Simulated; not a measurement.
**Monolayer BiBrO: surface electronic structure**

How far below the vacuum do the levels of monolayer BiBrO lie, and where along the normal do they sit?

Main program and level: unnamed code; DFT, r2SCAN, plane-wave PAW, default files, scalar-relativistic, in the first sound run; inputs show where later runs differ.

This is a report of a sequence of runs, with most program output left out.

The database entry behind the starting cell differs from later determinations by our own check (0.1 to 0.3 % short, probably kX units), so it need not match the best structure at ambient conditions.

### 1. Set-up

The structure is tetragonal, space group P4/nmm (No. 129). The conventional cell has a = 3.916 Å, b = 3.916 Å, c = 8.077 Å, α = 90.00°, β = 90.00°, γ = 90.00°. Bi has 4 O at 2.32 Å and 4 Br at 3.18 Å nearest. Nearest to Br lie 4 Bi at 3.18 Å. Nearest to O lie 4 Bi at 2.32 Å. Farther neighbours and most contacts between anions are not listed.

### 2. The crystal that the slab is cut from

The crystal itself, as given and without relaxation, is the reference for what the surface changes.

Contents of input.yaml:

```yaml
crystal:
  lattice:
    - [3.916, 0.0, 0.0]
    - [0.0, 3.916, 0.0]
    - [0.0, 0.0, 8.077]
  atoms:
    - { symbol: Bi, position: [0.5, 0.0, 0.846] }
    - { symbol: Bi, position: [0.0, 0.5, 0.154] }
    - { symbol: Br, position: [0.5, 0.0, 0.347] }
    - { symbol: Br, position: [0.0, 0.5, 0.653] }
    - { symbol: O, position: [0.5, 0.5, 0.0] }
    - { symbol: O, position: [0.0, 0.0, 0.0] }
kpoints:
  mp_grid: { grid: [8, 8, 4] }
scf:
  occupations: { method: fermi_dirac, width: 0.02 }
  n_extra_bands: 12
hamiltonian:
  xc: r2scan
  pseudopotentials: { kind: paw }
output:
  forces: true
  stress: true
  efg: { contact_densities: true }
  dos:
    projected: true
    de: 0.05
    e_range: [-30, 12]
    nscf_kmesh: { grid: [10, 10, 6] }
```

Started as:

```bash
$ dft run input.yaml --threads 2 --pin off --max-ram 4096MiB --backend cpu --events-out ev --progress --plain --runs-dir out
```

The job ended after 27 s (2 threads of Arm Neoverse V2, shared host; peak memory 0.76 GiB; 53 s of CPU time).

This step gave:

* free energy: -31547.2130 eV
* Fermi energy: 8.638 eV
* symmetry operations: 16
* pressure: 1.466 GPa
* gap on the k-mesh: 2.553 eV
* zero of energy: valence-band maximum
* share of occupied states in no projected shell: 0.0039 of the occupied states in the window

Maxima picked by a test of local sharpness, so broad peaks and shoulders can be missing; peaks within 0.45 eV of a curve's cut are left out. Valence peaks, by row:

| photon energy (eV) | binding energy (eV) | height (% of the maximum within 13 eV) | main shell | its share (%) |
| --- | --- | --- | --- | --- |
| 21.2 | 9.903 | 7.846 | O 2p | 56.26 |
| 21.2 | 4.803 | 29.54 | O 2p | 71.16 |
| 21.2 | 3.253 | 44.07 | O 2p | 57.81 |
| 21.2 | 2.453 | 48.35 | O 2p | 55.27 |
| 21.2 | 1.253 | 95.09 | Br 4p | 60.75 |
| 21.2 | 0.7533 | 100 | Br 4p | 81.59 |
| 150 | 22.85 | 96.04 | Bi 5d | 96.14 |
| 150 | 18.15 | 37.55 | O 2s | 84.78 |
| 150 | 13.7 | 22.67 | Br 4s | 83.63 |
| 150 | 9.903 | 16.13 | O 2p | 51.9 |
| 150 | 4.853 | 45.69 | O 2p | 87.37 |
| 150 | 3.253 | 59.97 | O 2p | 80.52 |
| 150 | 2.453 | 63.52 | O 2p | 79.75 |
| 150 | 1.253 | 100 | O 2p | 67.4 |
| 150 | 0.8033 | 77.33 | Br 4p | 55.08 |
| 1487 | 22.85 | 474.4 | Bi 5d | 99.62 |
| 1487 | 13.7 | 44.04 | Br 4s | 82.38 |
| 1487 | 9.903 | 18.74 | Bi 6s | 63.61 |
| 1487 | 4.803 | 14.94 | Br 4p | 32.53 |
| 1487 | 3.253 | 26.85 | Br 4p | 56.42 |
| 1487 | 0.7533 | 100 | Br 4p | 92.54 |
| 5415 | 22.85 | 633.7 | Bi 5d | 99.74 |
| 5415 | 13.7 | 77.34 | Br 4s | 85.42 |
| 5415 | 9.903 | 40.73 | Bi 6s | 78.72 |
| 5415 | 4.803 | 21.51 | Bi 6p | 52.49 |
| 5415 | 3.253 | 34.27 | Br 4p | 41.45 |
| 5415 | 2.453 | 34.51 | Br 4p | 55.1 |
| 5415 | 0.7533 | 100 | Br 4p | 86.77 |
| 9252 | 22.85 | 620.6 | Bi 5d | 99.7 |
| 9252 | 13.7 | 101.4 | Br 4s | 87.39 |
| 9252 | 9.903 | 62.62 | Bi 6s | 84.55 |
| 9252 | 4.853 | 27.35 | Bi 6p | 60.56 |
| 9252 | 3.253 | 41.16 | Bi 6p | 48.86 |
| 9252 | 2.503 | 39.08 | Br 4p | 44.42 |
| 9252 | 0.7533 | 100 | Br 4p | 80.65 |

The spectra weight each projected shell by its atomic cross section (Dirac–Hartree–Slater) and angular factor, for unpolarised light with the analyser at 45° from the beam. Broadening, on top of any smearing of the DOS itself: a Gaussian of 0.1 eV and a Lorentzian of 0.1 eV plus 0.08 times the binding energy (full widths), Fermi edge at 300 K. Curves are cut 10 eV under the photon energy, above any shell that the free atom's threshold puts out of reach, or at the lower edge of the window: 11.2 eV at 21.2 eV, 24.6 eV at 150 eV, 24.6 eV at 1486.7 eV, 24.6 eV at 5414.7 eV and 24.6 eV at 9251.7 eV. Dipole terms alone, which is rough above 3 keV; no background, satellites or final-state effects.

How the area divides among the shells (%):

| shell | 21.2 eV | 150 eV | 1486.7 eV | 5414.7 eV | 9251.7 eV |
| --- | --- | --- | --- | --- | --- |
| Bi 6s | 2.5 | 1.5 | 2.0 | 4.0 | 6.4 |
| Bi 6p | 5.3 | 1.1 | 1.2 | 2.3 | 3.3 |
| Bi 5d | 0.0 | 34.9 | 79.3 | 79.6 | 75.4 |
| Br 4s | 0.0 | 5.2 | 4.4 | 6.0 | 7.8 |
| Br 4p | 48.4 | 9.8 | 9.3 | 6.6 | 5.9 |
| O 2s | 0.0 | 15.6 | 3.1 | 1.4 | 1.2 |
| O 2p | 43.8 | 31.9 | 0.7 | 0.1 | 0.1 |

### 3. Relaxation

System of this step: BiBrO. The cell holds 6 atoms: 2 Br, 2 Bi and 2 O. Cell: a = 3.916 Å, b = 3.916 Å, c = 20.605 Å, α = 90.0°, β = 90.0°, γ = 90.0°. It derives from BiBrO. How the cell was made: sheets cut from a layered crystal; 1 sheet. Regions: L1, 1 atom (1 Br); L2, 1 atom (1 Bi); L3, 2 atoms (2 O); in, 1 atom (1 Bi); rest, 1 atom (1 Br). Vacuum lies along c.

The cut or typed positions aren't at rest, and spectra shift with geometry, so the relaxation comes first. A dispersion term is on.

Contents of input.yaml:

```yaml
crystal:
  lattice:
    - [3.916, 0.0, 0.0]
    - [0.0, 3.916, 0.0]
    - [0.0, 0.0, 20.605438]
  atoms:
    - { symbol: Br, position: [0.5, 0.0, 0.636018414] }
    - { symbol: Bi, position: [0.0, 0.5, 0.560365521] }
    - { symbol: O, position: [0.5, 0.5, 0.5] }
    - { symbol: O, position: [0.0, 0.0, 0.5] }
    - { symbol: Bi, position: [0.5, 0.0, 0.439634479] }
    - { symbol: Br, position: [0.0, 0.5, 0.363981586] }
kpoints:
  mp_grid: { grid: [6, 6, 1] }
scf:
  occupations: { method: fermi_dirac, width: 0.02 }
  n_extra_bands: 8
hamiltonian:
  xc: r2scan
  pseudopotentials: { kind: paw }
  dispersion: d3bj
output:
  forces: true
  write_potential: true
  volumetric_format: []
relax:
  f_tol: 0.03
  max_steps: 45
```

Run time: 26 s. Hardware: 2 threads; peak memory 1.2 GiB.

Step by step:

| step | energy less that of the first step (eV) | largest force component (eV/Å) |
| --- | --- | --- |
| 1 | 0.0000 | 0.1119 |
| 2 | -0.0019 | 0.0782 |
| 3 | -0.0037 | 0.0083 |

The run keeps the 16 symmetry operations that it works with, so distortions that break them were not tested.

The atoms that moved most (Å):

| atom | dx | dy | dz | length |
| --- | --- | --- | --- | --- |
| Br6 | 0.000 | 0.000 | -0.034 | 0.034 |
| Br1 | 0.000 | 0.000 | 0.034 | 0.034 |

Final coordinates:

```xyz
6
Lattice="3.9160 0.0000 0.0000 0.0000 3.9160 0.0000 0.0000 0.0000 20.6054" Properties=species:S:1:pos:R:3
Br    1.9580    0.0000   13.1397
Bi    0.0000    1.9580   11.5501
O     1.9580    1.9580   10.3027
O     0.0000    0.0000   10.3027
Bi    1.9580    0.0000    9.0553
Br    0.0000    1.9580    7.4657
```

Numbers from this step:

| Quantity | Value |
| --- | --- |
| free energy | -31547.7725 eV |
| Fermi energy | -0.3876 eV |
| gap on the k-mesh | 2.862 eV |
| ionisation potential, upper face | 7.602 eV |
| upper vacuum level less the lowest empty level (Kohn–Sham affinity) | 4.740 eV |
| ionisation potential, lower face | 7.602 eV |

The relaxation ends 0.6 meV an atom lower, with a largest force component of 0.0083 eV/Å.

### 4. Bands by layer

The main run: bands along the zone's path, the projected DOS and the planar potential.

Contents of input.yaml:

```yaml
crystal:
  lattice:
    - [3.916, 0.0, 0.0]
    - [0.0, 3.916, 0.0]
    - [0.0, 0.0, 20.605438]
  atoms:
    - { symbol: Br, position: [0.5, 0.0, 0.6376816246] }
    - { symbol: Bi, position: [0.0, 0.5, 0.5605359807] }
    - { symbol: O, position: [0.5, 0.5, 0.5] }
    - { symbol: O, position: [0.0, 0.0, 0.5] }
    - { symbol: Bi, position: [0.5, 0.0, 0.4394640193] }
    - { symbol: Br, position: [0.0, 0.5, 0.3623183754] }
kpoints:
  mp_grid: { grid: [8, 8, 1] }
scf:
  occupations: { method: fermi_dirac, width: 0.02 }
  n_extra_bands: 9
hamiltonian:
  xc: r2scan
  pseudopotentials: { kind: paw }
output:
  forces: true
  write_potential: true
  volumetric_format: []
  efg: { contact_densities: true }
  dos:
    projected: true
    de: 0.05
    e_range: [-30, 12]
    method: { smearing: { sigma: 0.12, scheme: gaussian } }
  eigenstates:
    kpoints:
      - [0.5, 0.5, 0.0]
      - [0.475, 0.475, 0.0]
      - [0.45, 0.45, 0.0]
      - [0.425, 0.425, 0.0]
      - [0.4, 0.4, 0.0]
      - [0.375, 0.375, 0.0]
      # [... 40 more points ...]
      - [0.5, 0.42857143, 0.0]
      - [0.5, 0.46428571, 0.0]
    e_range: [-8.0, 6.0]
    unfold:
      supercell_matrix: [[1, 0, 0], [0, 1, 0], [0, 0, 1]]
      layers:
        axis: 3
        edges: [0.168195, 0.446932, 0.447032, 0.552967, 0.553067, 0.831805]
```

Run time: 34 s. Hardware: 2 threads; peak memory 1.2 GiB.

Numbers from this step:

- free energy: -31547.1704 eV
- Fermi energy: -0.3780 eV
- gap on the k-mesh: 2.846 eV
- ionisation potential, upper face: 7.586 eV
- ionisation potential, lower face: 7.586 eV

A(k,E), total over k along the path and E. Zero: valence-band maximum.

Ten even steps from '0' (0.0 eV⁻¹) to '9' (6.6 eV⁻¹), each cell a mean:
```
443112432221211121277623444444
000234320123233346854431000000
012200024200000034122234321000
432211122210000220000000123444
000001000122223100000000000000
000000000012221000000000000000
000000000000000000000000000000
000000000000000000000000000000
000000000000000000000000000000
000000000000000000000000000000
000000233100000012333320000000
333344433567677888888998544433
777788877789997543322235886677
446643345544444310000000158544
232222221233334563100002421442
333221013200000124664454221113
432113531000000001224543333444
000232121000000000234410000000
442200001221112333221134322344
001222222223332110000000011100
000000000000000000000000000000
000000000000000000000000000000
```
Columns: k along the path (Å⁻¹) from 0 to 2.74; rows upwards: E (eV) from -6.26 to 6.03.

A(k,E), top over k along the path and E. Zero: valence-band maximum.

Values in eV⁻¹, 12 rows by 16 columns, each cell a mean:
```
0.45 0.35 0.50 0.72 0.42 0.49 0.59 0.58 0.66 0.90 1.10 0.90 0.60 0.51 0.46 0.45
0.59 0.47 0.21 0.22 0.60 0.22 0.04 0.06 0.42 0.50 0.49 0.56 0.61 0.57 0.58 0.58
0.07 0.18 0.26 0.21 0.11 0.36 0.28 0.36 0.17 0.02 0.02 0.02 0.02 0.04 0.06 0.07
0.01 0.01 0.01 0.02 0.02 0.03 0.17 0.08 0.02 0.01 0.01 0.01 0.01 0.01 0.01 0.01
0.01 0.02 0.02 0.02 0.02 0.02 0.02 0.02 0.02 0.02 0.03 0.03 0.02 0.02 0.02 0.01
0.04 0.05 0.08 0.32 0.43 0.15 0.09 0.10 0.18 0.38 0.46 0.43 0.16 0.06 0.05 0.04
0.92 0.94 1.39 1.34 1.46 2.05 2.47 2.33 1.95 1.80 1.74 1.76 2.05 1.65 1.01 0.92
0.87 1.17 0.94 0.89 0.75 0.60 0.31 0.44 0.58 0.19 0.08 0.07 0.13 0.71 1.35 0.87
1.02 0.57 0.32 0.22 0.28 0.12 0.03 0.07 0.22 0.57 0.55 0.56 0.55 0.48 0.54 1.07
0.18 0.35 0.41 0.30 0.09 0.02 0.02 0.02 0.03 0.11 0.29 0.32 0.14 0.07 0.11 0.15
0.35 0.27 0.16 0.12 0.10 0.13 0.12 0.13 0.13 0.11 0.05 0.03 0.20 0.31 0.35 0.35
0.01 0.01 0.02 0.01 0.01 0.01 0.01 0.01 0.01 0.01 0.01 0.01 0.01 0.01 0.01 0.01
```
Columns: k along the path (Å⁻¹) from 0 to 2.74; rows upwards: E (eV) from -6.26 to 6.03.

A(k,E), middle over k along the path and E. Zero: valence-band maximum.

Ten even steps from '0' (0.01 eV⁻¹) to '9' (3.13 eV⁻¹), each cell a mean:
```
443102321111110011277522334444
000233320012122225732221000000
001100023100000033111123210000
221111112310000320000000012222
000000000132223200000000000000
000000000012221000000000000000
000000000000000000000000000000
000000000000000000000000000000
000000000000000000000000000000
000000000000000000000000000000
000000011000000001222210000000
111112111221112332222334211111
998666532224442121111111245899
223432346667776310000000056322
001222211466667885100003741210
123221025410001246874466221101
432114751000000002347964333344
000233232000000001467620000000
553210002443234566432146533455
012333333345654310000000122100
000000000000000000000000000000
000000000000000000000000000000
```
Columns: k along the path (Å⁻¹) from 0 to 2.74; rows upwards: E (eV) from -6.26 to 6.03.

Peaks of A(k,E) at the labelled points: for each region the eleven nearest the zero at most, each over 6 % of that point's highest, and the highest may be left out; weight and spread sum the levels within three half widths or 0.3 eV, so near peaks share levels. Peaks of the spectral function, the first 40 of 73 rows:

| point | weight on | E (eV) | A (1/eV) | weight near the peak | rms spread of levels (eV) |
| --- | --- | --- | --- | --- | --- |
| M | total | -4.42 | 8.012 | 2 | 0 |
| M | total | -3.1 | 8.043 | 2 | 0 |
| M | total | -2.38 | 8.131 | 2 | 0 |
| M | total | -1.34 | 8.36 | 2 | 0 |
| M | total | -0.94 | 8.78 | 4 | 0.151 |
| M | total | -0.64 | 8.573 | 2 | 0 |
| M | total | 4.26 | 7.933 | 2 | 0 |
| M | total | 5.82 | 8.056 | 2 | 0 |
| M | top | -4.42 | 1.673 | 0.416 | 0 |
| M | top | -3.1 | 1.951 | 0.479 | 0 |
| M | top | -2.38 | 3.863 | 0.961 | 0 |
| M | top | -1.34 | 3.036 | 0.751 | 0 |
| M | top | -0.64 | 3.823 | 0.95 | 0 |
| M | top | 4.26 | 2.799 | 0.706 | 0 |
| M | top | 5.82 | 1.998 | 0.494 | 0 |
| M | middle | -4.42 | 4.66 | 1.166 | 0 |
| M | middle | -3.1 | 4.14 | 1.042 | 0 |
| M | middle | -1.34 | 2.288 | 0.497 | 0 |
| M | middle | -0.94 | 7.89 | 2.069 | 0.065 |
| M | middle | 4.26 | 2.328 | 0.585 | 0 |
| M | middle | 5.82 | 4.058 | 1.012 | 0 |
| Γ | total | -4.68 | 7.97 | 2 | 0 |
| Γ | total | -1.9 | 5.631 | 3 | 0.08 |
| Γ | total | -1.74 | 8.885 | 3 | 0.08 |
| Γ | total | -1 | 6.266 | 4 | 0.102 |
| Γ | total | -0.76 | 12.56 | 7 | 0.166 |
| Γ | total | -0.52 | 9.849 | 5 | 0.111 |
| Γ | total | 2.84 | 4.078 | 1 | 0 |
| Γ | total | 3.36 | 4.103 | 1 | 0 |
| Γ | total | 5.5 | 7.945 | 2 | 0 |
| Γ | top | -4.68 | 0.531 | 0.132 | 0 |
| Γ | top | -1.74 | 0.596 | 0.167 | 0.076 |
| Γ | top | -1 | 2.151 | 1.498 | 0.102 |
| Γ | top | -0.76 | 5.396 | 2.926 | 0.161 |
| Γ | top | -0.52 | 4.567 | 2.327 | 0.111 |
| Γ | top | 2.84 | 0.965 | 0.236 | 0 |
| Γ | top | 3.36 | 0.993 | 0.242 | 0 |
| Γ | top | 5.5 | 2.661 | 0.67 | 0 |
| Γ | middle | -4.68 | 6.904 | 1.735 | 0 |
| Γ | middle | -1.9 | 4.97 | 2.664 | 0.081 |

The DOS has structure finer than the step of the table below, so its rows give means over 1 eV, whole bins alone (the curve runs from -24.7 to 7.96 eV). Peaks (eV: height): total -22.6: 67.0, -13.3: 9.33, -0.7: 12.3; Br 4p -2.0: 1.62, -0.7: 10.1; O 2p -4.6: 2.78, -3.0: 2.25, -2.1: 2.49, -1.0: 2.89; Bi 6s -9.6: 3.57, -8.8: 1.04, -8.1: 0.928, -0.1: 1.04; Bi 6p 4.4: 2.42, 5.0: 3.71, 5.5: 4.82, 6.5: 3.38.

DOS against E, zero at the valence-band maximum; means over each step; 7 of 8 lines; values in states/eV/cell:

| E (eV) | total | Br 4p | O 2p | Bi 6s | Bi 6p | O 2s | Br 4s |
| --- | --- | --- | --- | --- | --- | --- | --- |
| -24 | 0 | 0 | 0 | 0 | 0 | 0 | 0 |
| -23 | 16.6 | 0.00338 | 0.0305 | 0.00389 | 0.0183 | 0.166 | 0.00185 |
| -22 | 3.39 | 7.1e-4 | 0.00588 | 1.4e-4 | 6.4e-4 | 0.00136 | 3.1e-4 |
| -21 | 0 | 0 | 0 | 0 | 0 | 0 | 0 |
| -20 | 0.0499 | 1.6e-4 | 5.7e-5 | 0.00809 | 0.00591 | 0.0351 | 2.2e-4 |
| -19 | 1.11 | 0.00272 | 0.00549 | 0.121 | 0.152 | 0.786 | 0.00182 |
| -18 | 2.15 | 0.00131 | 0.00817 | 0.0580 | 0.249 | 1.72 | 1.5e-4 |
| -17 | 0.693 | 6.5e-5 | 0.00105 | 0.00196 | 0.0272 | 0.622 | 0 |
| -16 | 0 | 0 | 0 | 0 | 0 | 0 | 0 |
| -15 | 0 | 0 | 0 | 0 | 0 | 0 | 0 |
| -14 | 1.13 | 0.00348 | 0.00593 | 0.0434 | 0.0819 | 0.00526 | 0.984 |
| -13 | 2.87 | 0.00578 | 0.00428 | 0.0232 | 0.140 | 0.0144 | 2.68 |
| -12 | 0 | 0 | 0 | 0 | 0 | 0 | 0 |
| -11 | 0 | 0 | 0 | 0 | 0 | 0 | 0 |
| -10 | 2.15 | 0.0447 | 0.420 | 1.59 | 0.00409 | 0.0322 | 0.0555 |
| -9 | 1.17 | 0.0407 | 0.173 | 0.854 | 0.00453 | 0.0786 | 0.0148 |
| -8 | 0.545 | 0.0236 | 0.0373 | 0.395 | 0.00499 | 0.0620 | 0.0206 |
| -7 | 0.139 | 0.00633 | 0.00244 | 0.101 | 0.00181 | 0.0180 | 0.00866 |
| -6 | 0 | 0 | 0 | 0 | 0 | 0 | 0 |
| -5 | 1.86 | 0.147 | 1.14 | 0.0100 | 0.505 | 0.00605 | 0.0345 |
| -4 | 2.20 | 0.234 | 1.34 | 0.0119 | 0.554 | 0.0244 | 0.0128 |
| -3 | 3.84 | 0.740 | 2.05 | 0.0811 | 0.867 | 0.0359 | 0.0231 |
| -2 | 3.41 | 0.788 | 1.97 | 0.0685 | 0.512 | 0.0240 | 0.00848 |
| -1 | 8.81 | 6.18 | 2.13 | 0.142 | 0.244 | 0.0133 | 0.00948 |
| 0 | 3.88 | 2.73 | 0.714 | 0.352 | 0.0449 | 0.00275 | 0.00135 |
| 1 | 0 | 0 | 0 | 0 | 0 | 0 | 0 |
| 2 | 0 | 0 | 0 | 0 | 1.5e-5 | 0 | 0 |
| 3 | 0.165 | 0.00470 | 0.00775 | 0.00135 | 0.125 | 0.0167 | 0.00505 |
| 4 | 1.90 | 0.201 | 0.105 | 0.0112 | 1.30 | 0.169 | 0.0254 |
| 5 | 3.49 | 0.265 | 0.437 | 0.0421 | 2.39 | 0.0982 | 0.0604 |
| 6 | 4.42 | 0.328 | 0.725 | 0.0517 | 2.96 | 0.0316 | 0.0305 |
| 7 | 2.07 | 0.171 | 0.383 | 0.00845 | 1.28 | 0.00430 | 0.0113 |

Simulated valence spectra by photon energy, shown to 13 eV, since a deeper line would dwarf them at some energies; the 100 % can be that line's tail at the edge; this run's widths, added to any smearing of the DOS itself: Gaussian 0.35 eV, Lorentzian 0.2 eV. Intensity against binding energy, zero at the valence-band maximum; values in % of the maximum within 13 eV:

| binding energy (eV) | 21.2 eV | 100 eV | 1486.7 eV | 8047.8 eV |
| --- | --- | --- | --- | --- |
| -1.0 | 2.00 | 2.35 | 1.98 | 2.31 |
| -0.5 | 5.43 | 5.94 | 5.37 | 6.35 |
| 0.0 | 40.5 | 41.6 | 40.6 | 49.3 |
| 0.5 | 87.7 | 72.9 | 89.7 | 92.7 |
| 1.0 | 87.3 | 99.1 | 79.9 | 80.3 |
| 1.5 | 45.2 | 76.6 | 33.5 | 36.7 |
| 2.0 | 34.7 | 75.1 | 20.8 | 29.4 |
| 2.5 | 33.0 | 71.9 | 19.7 | 30.1 |
| 3.0 | 33.6 | 75.4 | 20.1 | 35.1 |
| 3.5 | 20.8 | 51.2 | 11.1 | 20.1 |
| 4.0 | 19.1 | 49.4 | 9.31 | 17.5 |
| 4.5 | 25.1 | 65.7 | 12.0 | 24.5 |
| 5.0 | 14.2 | 37.8 | 7.01 | 14.9 |
| 5.5 | 2.05 | 5.24 | 1.33 | 2.63 |
| 6.0 | 0.891 | 2.24 | 0.821 | 1.64 |
| 6.5 | 0.607 | 1.57 | 0.787 | 1.74 |
| 7.0 | 0.628 | 1.82 | 1.55 | 4.33 |
| 7.5 | 1.22 | 3.98 | 4.60 | 14.4 |
| 8.0 | 1.77 | 5.64 | 6.03 | 19.5 |
| 8.5 | 2.05 | 6.37 | 6.14 | 20.5 |
| 9.0 | 3.38 | 10.0 | 9.05 | 31.8 |
| 9.5 | 8.21 | 22.6 | 19.9 | 74.8 |
| 10.0 | 6.74 | 18.3 | 15.0 | 58.3 |
| 10.5 | 0.834 | 2.59 | 2.27 | 7.59 |
| 11.0 | 0.300 | 1.27 | 1.29 | 3.47 |
| 11.5 | - | 1.14 | 1.35 | 3.26 |
| 12.0 | - | 1.38 | 1.91 | 4.53 |
| 12.5 | - | 2.63 | 4.31 | 10.5 |

Maxima picked by a test of local sharpness, so broad peaks and shoulders can be missing; peaks within 0.45 eV of a curve's cut are left out. Valence peaks, by row:

| photon energy (eV) | binding energy (eV) | height (% of the maximum within 13 eV) | main shell | its share (%) |
| --- | --- | --- | --- | --- |
| 21.2 | 9.71 | 10.24 | O 2p | 55.44 |
| 21.2 | 4.61 | 25.79 | O 2p | 70.4 |
| 21.2 | 2.86 | 34.33 | O 2p | 57.2 |
| 21.2 | 2.06 | 35.14 | O 2p | 56.02 |
| 21.2 | 0.7101 | 100 | Br 4p | 82.99 |
| 100 | 22.61 | 1460 | Bi 5d | 99.5 |
| 100 | 17.81 | 64.71 | O 2s | 86.65 |
| 100 | 13.36 | 49.77 | Br 4s | 94.16 |
| 100 | 9.71 | 27.75 | O 2p | 71.14 |
| 100 | 8.16 | 6.257 | O 2p | 38.52 |
| 100 | 4.61 | 67.95 | O 2p | 92.92 |
| 100 | 2.91 | 76.13 | O 2p | 89.75 |
| 100 | 2.11 | 76.09 | O 2p | 90.2 |
| 100 | 1.06 | 100 | O 2p | 75.04 |
| 1487 | 22.61 | 1765 | Bi 5d | 99.84 |
| 1487 | 17.81 | 37.11 | O 2s | 70.02 |
| 1487 | 13.36 | 93.57 | Br 4s | 96.24 |
| 1487 | 9.71 | 23.98 | Bi 6s | 80.19 |
| 1487 | 8.16 | 6.582 | Bi 6s | 64.05 |
| 1487 | 4.61 | 12.28 | Bi 6p | 37.4 |
| 1487 | 2.91 | 20.57 | Br 4p | 55.74 |
| 1487 | 2.06 | 21.09 | Br 4p | 66.92 |
| 1487 | 0.7101 | 100 | Br 4p | 94.75 |
| 8048 | 22.61 | 2614 | Bi 5d | 99.9 |
| 8048 | 17.86 | 37.47 | O 2s | 43.69 |
| 8048 | 13.36 | 236.5 | Br 4s | 95.78 |
| 8048 | 9.71 | 91.86 | Bi 6s | 92.41 |
| 8048 | 8.16 | 21.51 | Bi 6s | 86.51 |
| 8048 | 4.61 | 25.48 | Bi 6p | 68.74 |
| 8048 | 2.96 | 35.35 | Bi 6p | 53.4 |
| 8048 | 2.11 | 30.38 | Bi 6p | 41.83 |
| 8048 | 0.6601 | 100 | Br 4p | 86.43 |

The planar mean, electrostatic potential oscillates, so the rows of the table below give means over windows of 1.55 Å about each position, cut where the curve ends. Its maxima inside the range that stand out by 2 % of the span (Å: eV): 8.2: -1.97, 9.8: -4.09, 10.8: -4.09, 12.4: -1.97. Its minima: 7.6: -5.05, 9.0: -10.3, 10.3: -5.79, 11.6: -10.3, 13.0: -5.05.

From the valence-band maximum. Planar mean, electrostatic potential against z; means over each step:

z (Å), planar mean, electrostatic potential (eV) and a bar from the least value:
```
     0.78        7.6 ##############################
     2.33        7.6 ##############################
     3.88        7.6 ##############################
     5.43        7.5 ##############################
     6.98        0.4 ###############
     8.53       -6.0 ##
    10.08       -5.3 ###
    11.63       -6.9 
    13.18       -2.3 ##########
    14.73        7.0 #############################
    16.28        7.6 ##############################
    17.83        7.6 ##############################
    19.38        7.6 ##############################
```

(Continued in part 2 of 3.)

[Logs are printed without paths, hosts, clocks, repeated set-up lines and the standing remarks that a program may print on its own settings, such as how far it seeks lower states.]

[Hosts, paths, dates, database ids (printed as entryN), source tags and the programs' standing remarks are cut or masked in the printed files.]

[Maps of the electrostatic potential energy from the program leave out the sawtooth potential of an applied field or a dipole correction, so their vacuum need not be flat; work functions include it.]
